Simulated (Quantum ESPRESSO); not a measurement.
# Monolayer Al2ZnS4: surface electronic structure, part 5 of 9

Wanted: the bands by layer, the work function or ionisation potential, and valence spectra of monolayer Al2ZnS4.

Quantum ESPRESSO 7.5; DFT, PBEsol, plane waves, ultrasoft GBRV pseudopotentials, scalar-relativistic (the session's first sound run).

So far, work function, upper face (eV): step 5 (planar potential and vacuum level) 6.73.

### Step 6. Projected DOS and spectra (continued)

Share of each shell in the spectrum's area (%), by photon energy:

```tsv
shell	21.2 eV	150 eV	1486.7 eV	2984.3 eV	5414.7 eV
S 3s	0.0	5.9	30.7	51.5	66.6
S 3p	87.3	16.2	17.5	14.0	9.4
Zn 4s	0.1	0.3	1.8	3.6	5.6
Zn 3d	11.1	76.6	46.4	25.9	12.6
Al 3s	0.7	0.5	2.5	4.0	4.9
```

Cross sections used, in Mb an electron:

```tsv
shell	21.2 eV	150 eV	1486.7 eV	2984.3 eV	5414.7 eV
S 3s	-	0.067	9.8e-4	2.0e-4	4.3e-5
S 3p	1.1	0.071	2.5e-4	2.7e-5	3.5e-6
Zn 4s	0.018	0.016	4.0e-4	1.0e-4	2.8e-5
Zn 3d	0.39	0.51	0.0011	8.5e-5	8.0e-6
Al 3s	0.15	0.028	3.5e-4	6.3e-5	1.3e-5
```

The DOS rests on a finite mesh, so a small value at the Fermi level is uncertain. At the Fermi level the DOS is 0.97 states/eV a cell, and on the broadened curves S 3p holds 45 % of the total there.

### Step 7. Bands by layer

The bands are solved at chosen points on the fixed potential, and their plane-wave coefficients give each state's share by layer.

File bands.in:

```
&control
  calculation = 'bands'
  prefix = 'pes'
  outdir = './tmp'
  pseudo_dir = './pp'
  verbosity = 'high'
  tefield = .true.
  dipfield = .true.
/
&system
  ibrav = 0
  nat = 7
  ntyp = 3
  ecutwfc = 40.0
  ecutrho = 200.0
  occupations = 'smearing'
  nbnd = 34
  smearing = 'fd'
  degauss = 0.00367
  edir = 3
  emaxpos = 0.98
  eopreg = 0.04
  eamp = 0.0
/
&electrons
  conv_thr = 7e-09
  mixing_beta = 0.3
  electron_maxstep = 120
  mixing_mode = 'local-TF'
  diago_full_acc = .true.
/
ATOMIC_SPECIES
S 32.0600 s_pbesol_v1.4.uspp.F.UPF
Zn 65.3800 zn_pbesol_v1.uspp.F.UPF
Al 26.9815 al_pbesol_v1.uspp.F.UPF
CELL_PARAMETERS angstrom
 3.688018000 0.000000000 0.000000000
 -1.844009000 3.193915790 0.000000000
 0.000000000 0.000000000 24.011671010
ATOMIC_POSITIONS crystal
S 0.666667140 0.333333750 0.681649660
Zn 0.333333880 0.666667160 0.656093360
S 0.333333180 0.666666530 0.548519470
Al 0.666666490 0.333333170 0.503625050
S -0.000000220 -0.000000190 0.445159240
Al -0.000000230 -0.000000210 0.353839360
S 0.666666430 0.333333120 0.315453810
K_POINTS crystal
48
 0.33333333 0.33333333 0.00000000 1
 0.31666667 0.31666667 0.00000000 1
 0.30000000 0.30000000 0.00000000 1
 0.28333333 0.28333333 0.00000000 1
 0.26666667 0.26666667 0.00000000 1
 0.25000000 0.25000000 0.00000000 1
 ! [... 40 more points ...]
 0.36666667 0.26666667 0.00000000 1
 0.35000000 0.30000000 0.00000000 1
```

Started as:

```
$ OMP_NUM_THREADS=1 mpirun -n 8 pw.x -nk 8 -in bands.in > bands.out
```

Log:

```text
[banner, memory and clock lines left out]
Program PWSCF v.7.5 starts

          URL

     Presently no symmetry can be used with electric field

     Atomic positions and unit cell read from directory:
     ./tmp/pes.save/

     G-vector sticks info

     bravais-lattice index     =            0
     lattice parameter (alat)  =       6.9693  a.u.
     unit-cell volume          =    1908.6904 (a.u.)^3
     number of atoms/cell      =            7
     number of atomic types    =            3
     number of electrons       =        50.00
     number of Kohn-Sham states=           34
     kinetic-energy cutoff     =      40.0000  Ry
     charge density cutoff     =     200.0000  Ry
     Exchange-correlation= SLA  PW   PSX  PSC
                           (   1   4  10   8   0   0   0)

     celldm(1)=   6.969344  celldm(2)=   0.000000  celldm(3)=   0.000000
     celldm(4)=   0.000000  celldm(5)=   0.000000  celldm(6)=   0.000000

     crystal axes: (cart. coord. in units of alat)
               a(1) = (   1.000000   0.000000   0.000000 )
               a(2) = (  -0.500000   0.866025   0.000000 )
               a(3) = (   0.000000   0.000000   6.510725 )

     reciprocal axes: (cart. coord. in units 2 pi/alat)
               b(1) = (  1.000000  0.577351 -0.000000 )
               b(2) = (  0.000000  1.154701  0.000000 )
               b(3) = (  0.000000 -0.000000  0.153593 )

     PseudoPot. # 1 for S  read from file:
     ./pp/s_pbesol_v1.4.uspp.F.UPF
     Pseudo is Ultrasoft + core correction, Zval =  6.0
     Generated by new atomic code, or converted to UPF format
     Using radial grid of  907 points,  6 beta functions with:
                l(1) =   0
                l(2) =   0
                l(3) =   1
                l(4) =   1
                l(5) =   2
                l(6) =   2
     Q(r) pseudized with  8 coefficients,  rinner =    1.300   1.300   1.300
                                                       1.300   1.300

     PseudoPot. # 2 for Zn read from file:
     ./pp/zn_pbesol_v1.uspp.F.UPF
     Pseudo is Ultrasoft, Zval = 20.0
     Generated by new atomic code, or converted to UPF format
     Using radial grid of  943 points,  6 beta functions with:
                l(1) =   0
                l(2) =   0
                l(3) =   1
                l(4) =   1
                l(5) =   2
                l(6) =   2
     Q(r) pseudized with  8 coefficients,  rinner =    1.100   1.100   1.100
                                                       1.100   1.100

     PseudoPot. # 3 for Al read from file:
     ./pp/al_pbesol_v1.uspp.F.UPF
     Pseudo is Ultrasoft + core correction, Zval =  3.0
     Generated by new atomic code, or converted to UPF format
     Using radial grid of  893 points,  3 beta functions with:
                l(1) =   0
                l(2) =   1
                l(3) =   2
     Q(r) pseudized with  8 coefficients,  rinner =    0.900   0.900   0.900
                                                       0.900   0.900

     atomic species   valence    mass     pseudopotential
     S                 6.00    32.06000     S ( 1.00)
     Zn               20.00    65.38000     Zn( 1.00)
     Al                3.00    26.98150     Al( 1.00)

     No symmetry found

                                    s                        frac. trans.

      isym =  1     identity

 cryst.   s( 1) = (     1          0          0      )
                  (     0          1          0      )
                  (     0          0          1      )

 cart.    s( 1) = (  1.0000000 -0.0000000  0.0000000 )
                  (  0.0000000  1.0000000  0.0000000 )
                  (  0.0000000  0.0000000  1.0000000 )

   Cartesian axes

     site n.     atom                  positions (alat units)
         1        S      tau(   1) = (   0.5000003   0.2886754   4.4380335  )
         2        Zn     tau(   2) = (   0.0000003   0.5773504   4.2716434  )
         3        S      tau(   3) = (  -0.0000001   0.5773499   3.5712594  )
         4        Al     tau(   4) = (   0.4999999   0.2886749   3.2789642  )
         5        S      tau(   5) = (  -0.0000001  -0.0000002   2.8983094  )
         6        Al     tau(   6) = (  -0.0000001  -0.0000002   2.3037508  )
         7        S      tau(   7) = (   0.4999999   0.2886748   2.0538330  )

   Crystallographic axes

     site n.     atom                  positions (cryst. coord.)
         1        S      tau(   1) = (  0.6666671  0.3333337  0.6816497  )
         2        Zn     tau(   2) = (  0.3333339  0.6666672  0.6560934  )
         3        S      tau(   3) = (  0.3333332  0.6666665  0.5485195  )
         4        Al     tau(   4) = (  0.6666665  0.3333332  0.5036251  )
         5        S      tau(   5) = ( -0.0000002 -0.0000002  0.4451592  )
         6        Al     tau(   6) = ( -0.0000002 -0.0000002  0.3538394  )
         7        S      tau(   7) = (  0.6666664  0.3333331  0.3154538  )

     number of k points=    48  Fermi-Dirac smearing, width (Ry)=  0.0037
                       cart. coord. in units 2pi/alat
        k(    1) = (   0.3333333   0.5773505   0.0000000), wk =   0.0416667
        k(    2) = (   0.3166667   0.5484830   0.0000000), wk =   0.0416667
        k(    3) = (   0.3000000   0.5196155   0.0000000), wk =   0.0416667
        k(    4) = (   0.2833333   0.4907480   0.0000000), wk =   0.0416667
        k(    5) = (   0.2666667   0.4618804   0.0000000), wk =   0.0416667
        k(    6) = (   0.2500000   0.4330129   0.0000000), wk =   0.0416667
        k(    7) = (   0.2333333   0.4041454   0.0000000), wk =   0.0416667
        k(    8) = (   0.2166667   0.3752779   0.0000000), wk =   0.0416667
        k(    9) = (   0.2000000   0.3464103   0.0000000), wk =   0.0416667
        k(   10) = (   0.1833333   0.3175428   0.0000000), wk =   0.0416667
        k(   11) = (   0.1666667   0.2886753   0.0000000), wk =   0.0416667
        k(   12) = (   0.1500000   0.2598077   0.0000000), wk =   0.0416667
        k(   13) = (   0.1333333   0.2309402   0.0000000), wk =   0.0416667
        k(   14) = (   0.1166667   0.2020727   0.0000000), wk =   0.0416667
        k(   15) = (   0.1000000   0.1732052   0.0000000), wk =   0.0416667
        k(   16) = (   0.0833333   0.1443376   0.0000000), wk =   0.0416667
[...]
cryst. coord.
[...]
k(   41) = (   0.4666667   0.0666667   0.0000000), wk =   0.0416667
        k(   42) = (   0.4500000   0.1000000   0.0000000), wk =   0.0416667
        k(   43) = (   0.4333333   0.1333333   0.0000000), wk =   0.0416667
        k(   44) = (   0.4166667   0.1666667   0.0000000), wk =   0.0416667
        k(   45) = (   0.4000000   0.2000000   0.0000000), wk =   0.0416667
        k(   46) = (   0.3833333   0.2333333   0.0000000), wk =   0.0416667
        k(   47) = (   0.3666667   0.2666667   0.0000000), wk =   0.0416667
        k(   48) = (   0.3500000   0.3000000   0.0000000), wk =   0.0416667

     Dense  grid:    91297 G-vectors     FFT dimensions: (  32,  32, 216)

     Smooth grid:    65061 G-vectors     FFT dimensions: (  30,  30, 192)

     Dynamical RAM for                 wfc:       4.23 MB

     Dynamical RAM for     wfc (w. buffer):       4.23 MB

     Dynamical RAM for           str. fact:       4.18 MB

     Dynamical RAM for           local pot:       0.00 MB

     Dynamical RAM for          nlocal pot:      13.44 MB

     Dynamical RAM for                qrad:       3.41 MB

     Dynamical RAM for          rho,v,vnew:       9.24 MB

     Dynamical RAM for           G-vectors:       5.72 MB

     Dynamical RAM for          h,s,v(r/c):       0.21 MB

     Dynamical RAM for          <psi|beta>:       0.06 MB

     Dynamical RAM for                 psi:       8.46 MB

     Dynamical RAM for                hpsi:       8.46 MB

     Dynamical RAM for                spsi:       8.46 MB

     Dynamical RAM for      wfcinit/wfcrot:       8.49 MB

     Dynamical RAM for           addusdens:      34.30 MB

     The potential is recalculated from file :
     ./tmp/pes.save/charge-density

     negative rho (up, down):  4.159E-04 0.000E+00

     Adding external electric field

     Computed dipole along edir(3) :
        Elec. dipole          0.7910 Ry au,          2.0106 Debye
        Ion. dipole           0.7884 Ry au,          2.0038 Debye
        Dipole               -0.4044 Ry au,         -1.0279 Debye
        Dipole field         -0.0027 Ry au,

        Potential amp.        0.2320 Ry
        Total length         43.5605 bohr

     Starting wfcs are   37 randomized atomic wfcs

     Band Structure Calculation
     Davidson diagonalization with overlap

     Computing kpt #:     1  of     6 on this pool
     c_bands:  1 eigenvalues not converged

     Computing kpt #:     2  of     6 on this pool

     Computing kpt #:     3  of     6 on this pool

     Computing kpt #:     4  of     6 on this pool

     Computing kpt #:     5  of     6 on this pool

     Computing kpt #:     6  of     6 on this pool

     ethr =  1.40E-11,  avg # of iterations = 78.5

     End of band structure calculation

          k = 0.3333 0.5774 0.0000 (  8187 PWs)   bands (ev):

  -123.8204 -78.1656 -78.1357 -78.1356 -13.8670 -13.1705 -12.4663 -10.7471
    -7.4391  -6.6899  -6.2636  -5.5790  -5.3920  -5.3902  -5.2342  -5.1613
    -4.8774  -4.6549  -4.2929  -3.7129  -3.2657  -3.1547  -2.1735  -1.7338
     0.1984   2.4120   2.8060   3.1482   5.1184   5.4386   5.7004   5.7106
     5.9740   7.0540

          k = 0.3167 0.5485 0.0000 (  8155 PWs)   bands (ev):

  -123.8204 -78.1656 -78.1357 -78.1356 -13.8738 -13.1774 -12.4678 -10.7513
    -7.4484  -6.6826  -6.2320  -5.5768  -5.3935  -5.3896  -5.2379  -5.1648
    -4.8837  -4.6457  -4.2807  -3.7009  -3.3101  -3.0997  -2.1478  -1.7320
     0.1965   2.3921   2.8019   3.1709   5.0013   5.4502   5.5491   5.7842
     6.0162   6.9211

          k = 0.3000 0.5196 0.0000 (  8179 PWs)   bands (ev):

  -123.8204 -78.1656 -78.1357 -78.1356 -13.8957 -13.1996 -12.4718 -10.7647
    -7.4640  -6.6583  -6.1432  -5.5763  -5.4004  -5.3870  -5.2434  -5.1782
    -4.8995  -4.6256  -4.2384  -3.6606  -3.3725  -3.0043  -2.0765  -1.7272
     0.1903   2.3594   2.7733   3.2332   4.8213   5.3369   5.4206   5.8071
     6.0338   6.6858

          k = 0.2833 0.4907 0.0000 (  8191 PWs)   bands (ev):

  -123.8204 -78.1656 -78.1357 -78.1356 -13.9341 -13.2389 -12.4779 -10.7884
    -7.4685  -6.6120  -6.0111  -5.5806  -5.4113  -5.3876  -5.2468  -5.1961
    -4.9236  -4.6029  -4.1601  -3.6090  -3.4009  -2.9012  -1.9742  -1.7141
     0.1795   2.3338   2.7348   3.2997   4.6655   5.1256   5.3353   5.8029
     5.9887   6.4481

          k = 0.2667 0.4619 0.0000 (  8187 PWs)   bands (ev):

[...]
5.8980   6.2224

          k = 0.2500 0.4330 0.0000 (  8207 PWs)   bands (ev):

[...]
5.8379   6.0298

          k = 0.2333 0.4041 0.0000 (  8199 PWs)   bands (ev):

[...]
5.8026   5.9238

          k = 0.2167 0.3753 0.0000 (  8195 PWs)   bands (ev):

[...]
5.7302   5.9100

          k = 0.2000 0.3464 0.0000 (  8203 PWs)   bands (ev):

[...]
5.6735   5.8674

          k = 0.1833 0.3175 0.0000 (  8177 PWs)   bands (ev):

[...]
5.5905   5.7941

          k = 0.1667 0.2887 0.0000 (  8163 PWs)   bands (ev):

[...]
5.4599   5.7649

          k = 0.1500 0.2598 0.0000 (  8155 PWs)   bands (ev):

[...]
5.3403   5.7624

          k = 0.1333 0.2309 0.0000 (  8133 PWs)   bands (ev):

[...]
5.2914   5.7445

          k = 0.1167 0.2021 0.0000 (  8121 PWs)   bands (ev):

[...]
k = 0.1000 0.1732 0.0000 (  8103 PWs)   bands (ev):

[...]
k = 0.0833 0.1443 0.0000 (  8103 PWs)   bands (ev):

[...]
k = 0.4667 0.3464 0.0000 (  8153 PWs)   bands (ev):

[...]
5.6846   6.5917

          k = 0.4500 0.3753 0.0000 (  8165 PWs)   bands (ev):

[...]
5.8174   6.7415

          k = 0.4333 0.4041 0.0000 (  8185 PWs)   bands (ev):

[...]
6.0202   6.6988

          k = 0.4167 0.4330 0.0000 (  8175 PWs)   bands (ev):

[...]
6.2174   6.5671

          k = 0.4000 0.4619 0.0000 (  8177 PWs)   bands (ev):

[...]
6.3321   6.4507

          k = 0.3833 0.4907 0.0000 (  8181 PWs)   bands (ev):

[...]
6.3525   6.3981

          k = 0.3667 0.5196 0.0000 (  8181 PWs)   bands (ev):

  -123.8204 -78.1656 -78.1357 -78.1356 -13.8885 -13.1915 -12.4731 -10.7605
    -7.4933  -6.6733  -6.1461  -5.5552  -5.4023  -5.3742  -5.2624  -5.1518
    -4.8789  -4.6476  -4.2474  -3.6945  -3.3669  -3.0018  -2.0727  -1.7144
     0.1920   2.2615   2.8883   3.1550   4.5701   5.2633   5.5241   5.9005
     6.2546   6.5609

          k = 0.3500 0.5485 0.0000 (  8167 PWs)   bands (ev):

  -123.8204 -78.1656 -78.1357 -78.1356 -13.8729 -13.1763 -12.4680 -10.7508
    -7.4525  -6.6842  -6.2324  -5.5738  -5.3953  -5.3864  -5.2415  -5.1603
    -4.8809  -4.6495  -4.2809  -3.7062  -3.3082  -3.1001  -2.1469  -1.7307
     0.1967   2.3758   2.8233   3.1585   4.9371   5.4591   5.5957   5.7509
     6.0745   6.8351

     XML data file, pseudopotentials, collected wavefunctions

                                        0.00s GPU  (     607 calls)
```

Wall time 80 s (8 MPI ranks of Arm Neoverse N1, shared host).

A(k,E), total over k along the path and E. Zero: Fermi level.

Ten even steps from '0' (0.19 eV⁻¹) to '9' (6.91 eV⁻¹), each cell a mean:
```
221123322233233211110000001332
222221232212222111111111122112
011111111100100110011111210110
000000000111001111100111101000
000000000013442000111000010000
000000000122222210001111100000
111111111110001112211122211111
000001222321111222222221100000
000001111000000011000011110000
000111110000000001100000011000
122221111223332222321111111221
222112233334443211122333321222
111223332343334443211000012111
322232111332222223432110011223
333321223223332221234444333333
222222233232223233322344433222
333223333432223432233344444333
555456655443333455545555666555
888999876555555567776666678888
334444443333333334454433333333
222221111110001111112111111122
211001111111111111110111111122
```
Columns: k along the path (Å⁻¹) from 0 to 2.69; rows upwards: E (eV) from -7.7 to 2.44.

A(k,E), top over k along the path and E. Zero: Fermi level.

Ten even steps from '_' (0.03 eV⁻¹) to '@' (3.73 eV⁻¹), each cell a mean:
```
____________________________________________________________
____________________________________________________________
____________________________________________________________
____________________________________________________________
____________________..==++==::..____________________________
________________..--====--====--::..________________________
::::::::::::::--------..__..::--::----::::::::::::::::::::::
______....::----====::::..::::====----======----::....______
________..::::..::..____..____..::..____....::::--::________
______..::....::__________________::..____________..::______
....::--::..::______________________::..____________..::....
--::::......__________________________........______....::--
..________......____________________..____________________..
______......__________________________....__________________
::::::....______________________________..................::
::......__________________________________..::............::
--::::......................................::--------::----
**++++++====++==++++++******++++++++++++****##%%##****++****
@@@@@@@@%%@@%%%%%%%%%%%%%%%%%%%%%%%%%%@@@@@@@@@@@@@@@@%%@@@@
::::::::--==++++******************++++====----------::::::::
______________........................______________________
____________________________________________________________
```
Columns: k along the path (Å⁻¹) from 0 to 2.69; rows upwards: E (eV) from -7.7 to 2.44.

A(k,E), middle over k along the path and E. Zero: Fermi level.

Ten even steps from '_' (0.04 eV⁻¹) to '@' (2.85 eV⁻¹), each cell a mean:
```
::::......::::::::--====--====--::......____________::::::::
::::::::........::::::======--::::::::............::......::
____............______......________..::::....::::..__....__
__________________________________________........__..______
______________________________________..__________..________
__________________________________________........__________
____________________________________________________________
________________..................__________________________
____________________________________________________________
____________________................________________________
::::::..........::==++######++========----::::::::......::::
........::--==********%%@@@@##++::::::::====++++++==::......
__....--==++++++====##**++**##%%##==::............::--::..__
--------==--::..--++==::..::--====****==--............------
----------::::--++--..______..::--::--==++++++====----------
::::::::::::::==::..__________..::--::::::--======--::::::::
----------------::..............::::..::::::....::--==------
====--::::--==--..______________..----..............--======
++++++++++++--::..______________..::--::............::==++++
::::--------..______________________..--------------::::::::
::::::----..__________________________..--::..........::::::
----::..____..........................____::----------------
```
Columns: k along the path (Å⁻¹) from 0 to 2.69; rows upwards: E (eV) from -7.7 to 2.44.

A(k,E), bottom over k along the path and E. Zero: Fermi level.

Values in eV⁻¹, 12 rows by 16 columns, each cell a mean:
```
0.99 0.88 1.14 1.28 1.03 0.84 0.59 0.71 0.73 0.61 0.58 0.40 0.25 0.49 1.00 1.00
0.44 0.50 0.48 0.50 0.75 0.60 0.23 0.35 0.77 0.51 0.44 0.63 0.75 0.69 0.57 0.47
0.05 0.06 0.07 0.07 0.10 0.44 0.78 0.67 0.23 0.43 0.62 0.44 0.36 0.54 0.18 0.06
0.03 0.04 0.04 0.05 0.06 0.08 0.14 0.11 0.07 0.07 0.14 0.37 0.49 0.18 0.04 0.03
0.03 0.03 0.03 0.04 0.06 0.08 0.11 0.09 0.06 0.05 0.05 0.06 0.06 0.05 0.03 0.03
0.07 0.07 0.07 0.07 0.07 0.09 0.10 0.10 0.08 0.08 0.08 0.07 0.07 0.07 0.07 0.07
0.11 0.16 0.22 0.23 0.26 0.26 0.27 0.27 0.27 0.21 0.15 0.14 0.15 0.17 0.16 0.11
0.62 0.44 0.31 0.32 0.40 0.59 1.08 0.80 0.43 0.40 0.52 0.51 0.43 0.39 0.45 0.62
0.50 0.66 0.71 0.83 1.17 1.69 1.42 1.65 1.41 1.21 1.07 0.98 1.00 0.85 0.68 0.50
0.35 0.46 1.01 1.18 1.32 0.67 0.43 0.49 1.09 0.90 0.69 0.83 0.87 1.11 0.60 0.35
0.67 1.05 0.96 0.76 0.46 0.19 0.16 0.17 0.27 0.74 0.57 0.31 0.26 0.42 1.00 0.68
0.63 0.29 0.35 0.50 0.41 0.35 0.33 0.34 0.37 0.46 0.36 0.21 0.19 0.20 0.29 0.63
```
Columns: k along the path (Å⁻¹) from 0 to 2.69; rows upwards: E (eV) from -7.7 to 2.44.

[end of part 5 of 9]

[Logs are printed without paths, hosts, clocks, repeated set-up lines and the standing remarks that a program may print on its own settings, such as how far it seeks lower states.]

[Hosts, paths, dates, database ids (printed as entryN), source tags and the programs' standing remarks are cut or masked in the printed files.]

[Maps of the electrostatic potential energy from the unnamed code leave out the sawtooth potential of an applied field or a dipole correction, so their vacuum need not be flat; work functions include it.]
